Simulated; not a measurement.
The C_V, S against temperature computed for Cu2O (Cuprite), space group Pn-3m.

Method: DFT PBEsol, scalar-relativistic, plane waves, PAW. Settings: cutoff 420 eV, 9×9×9 k-mesh, fixed occupations, 3×3×3 q-mesh, V/V0 1.015. The program's warnings: phonon interpolation lacks quadrupole term. The crystal is polar: long-wave LO modes that the supercell lacks would add about -14 meV at 0 K by a Fröhlich model. Without spin–orbit coupling the valence top is threefold; the coupling would split off one band and change the heavy-hole masses.

The database entry behind the starting cell differs from later determinations by our own check (0.1 to 0.3 % short, probably kX units), so it need not match the best structure at ambient conditions.

C_V, S against temperature; values in J/mol-atom/K:

```
temperature (K)   C_V     S
              0     0     0
             50  9.20  5.97
            100  13.6  14.0
            150  15.9  20.0
            200  17.9  24.8
            250  19.5  29.0
            300  20.6  32.7
            350  21.5  35.9
            400  22.2  38.8
            450  22.7  41.5
            500  23.0  43.9
            550  23.3  46.1
            600  23.6  48.1
            650  23.8  50.0
            700  23.9  51.8
            750  24.0  53.4
            800  24.1  55.0
            850  24.2  56.5
            900  24.3  57.8
            950  24.4  59.2
           1000  24.4  60.4
```

Read off the main features.

The C_V, S is 20.6 J/mol-atom/K at 300 K (C_V); 32.7 J/mol-atom/K at 300 K (S). At high temperature every mode holds k_B, so the heat capacity tends to 3R = 24.94 J/(mol K) a mole of atoms; it reaches 24.42 at 1000 K.

Measured cost of this study's runs, whether or not they are used above (PBEsol, Cu2O, cutoff 420 eV), all on 1 × NVIDIA GB200 with 16 threads of Arm Neoverse V2, shared host:

| run | atoms | k-mesh | q-mesh | dense mesh | runs | wall time |
| --- | --- | --- | --- | --- | --- | --- |
| SCF | 6 | 4×4×4 | – | – | 1 | 2.3 s |
| cell relaxation | 6 | 8×8×8 | – | – | 2 | 3 to 5.1 s each |
| SCF, dense-mesh levels and bands, from a saved state | 6 | 8×8×8 | – | 10×10×10 | 1 | 2.4 s |
| SCF and states at listed k-points, from a saved state | 6 | 8×8×8 | – | – | 1 | 2.5 s |
| DFPT phonons | 6 | 8×8×8 | – | – | 1 | 20 s |
| DFPT phonons | 6 | 8×8×8 | 2×2×2 | – | 1 | 14 s |
| SCF and states at listed k-points | 48 | 2×2×2 | – | – | 25 | 2.1 to 3.3 s each |
| DFPT phonons | 6 | 9×9×9 | 3×3×3 | – | 3 | 15 to 16 s each |
| SCF and states at listed k-points | 162 | 2×2×2 | – | – | 13 | 7 to 16 s each |
| SCF | 6 | 9×9×9 | – | – | 2 | 1.6 s each |
| SCF and states at listed k-points, from a saved state | 6 | 9×9×9 | – | – | 2 | 2.7 to 2.8 s each |

[Launcher and loader lines and one remark on files are left out of these logs.]

[Logs are printed without paths, hosts, clocks, repeated set-up lines and the standing remarks that a program may print on its own settings, such as how far it seeks lower states.]

[Hosts, paths, dates, database ids (printed as entryN), source tags and the programs' standing remarks are cut or masked in the printed files.]
